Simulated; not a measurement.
## Y (P6_3/mmc, 2 atoms in the cell): free strain along b against strain, fitted and tested on a withheld row

System: Y (P6_3/mmc, 2 atoms in the cell), 2 Y in the cell. From the study “Y (P6_3/mmc, 2 atoms in the cell): modes against uniaxial strain along c”.

Method: DFT PBEsol, scalar-relativistic, plane waves, PAW; PAW set soft_1. Settings shared by all rows: cutoff 420 eV, 15×15×8 k-mesh. The PAW files were made for PBE; the program adapts parts of them to the functional of the run, but their partial waves stay those of PBE, an approximation that was not tested in this session. Only the zone centre was solved, so an instability at another wavevector cannot show here.

Stress is positive in compression; energies are extrapolated to zero smearing, and E0 is that at rest; the edges not held and the atoms are relaxed in each cell; all runs use 15×15×8 k points and Methfessel-Paxton smearing of 0.2 eV.

Computed values, one withheld:

| strain (%) | free strain along b (%) |
| --- | --- |
| -4 | 0.937 |
| -3 | ? |
| -2 | 0.465 |
| -1 | 0.231 |
| 0 | 0.000 |
| 1 | -0.228 |
| 2 | -0.465 |
| 3 | -0.706 |
| 4 | -0.951 |

**Question.** Choose a law, fit it, and give the withheld free strain along b (strain = -3 %).

**Law.** A free edge answers a strain in proportion at first, so a cubic holds the ratio and its change. In symbols, y = c0 + c1 x + c2 x² + c3 x³, both in %, with free strain along b in %.

**Fit.** Least squares on 8 rows gives c0 = 0.0014956, c1 = -0.23093, c2 = -5.3925e-4 and c3 = -3.2177e-4.

| strain (%) | computed | fit | computed − fit |
| --- | --- | --- | --- |
| -4 | 0.937 | 0.9372 | -0.0002 |
| -2 | 0.465 | 0.4638 | 0.0012 |
| -1 | 0.231 | 0.2322 | -0.0012 |
| 0 | 0.000 | 0.0015 | -0.0015 |
| 1 | -0.228 | -0.2303 | 0.0023 |
| 2 | -0.465 | -0.4651 | 0.0001 |
| 3 | -0.706 | -0.7048 | -0.0012 |
| 4 | -0.951 | -0.9514 | 0.0004 |

At zero strain the ratio is −c1 = 0.231, the Poisson ratio for this pair of directions.

**Prediction.** At strain = -3 % the law predicts 0.6981 %. The computed value is 0.700 %, 0.0019 above the prediction (0.3 % of it). The row lies between fitted rows, so this is an interpolation. The miss is 1.5 times the rms residual of the fit, 0.0012.

Measured cost of this study's runs, whether or not they are used above (PBEsol, Y, 2 atoms, k-mesh 15×15×8, cutoff 420 eV), all on 4 threads of Intel Xeon at 2.50GHz (Skylake/Cascade Lake), shared host:

| run | runs | wall time |
| --- | --- | --- |
| cell relaxation | 10 | 22 to 51 s each |
| DFPT phonons | 9 | 59 to 76 s each |

[Hosts, paths, dates, database ids (printed as entryN), source tags and the programs' standing remarks are cut or masked in the printed files.]
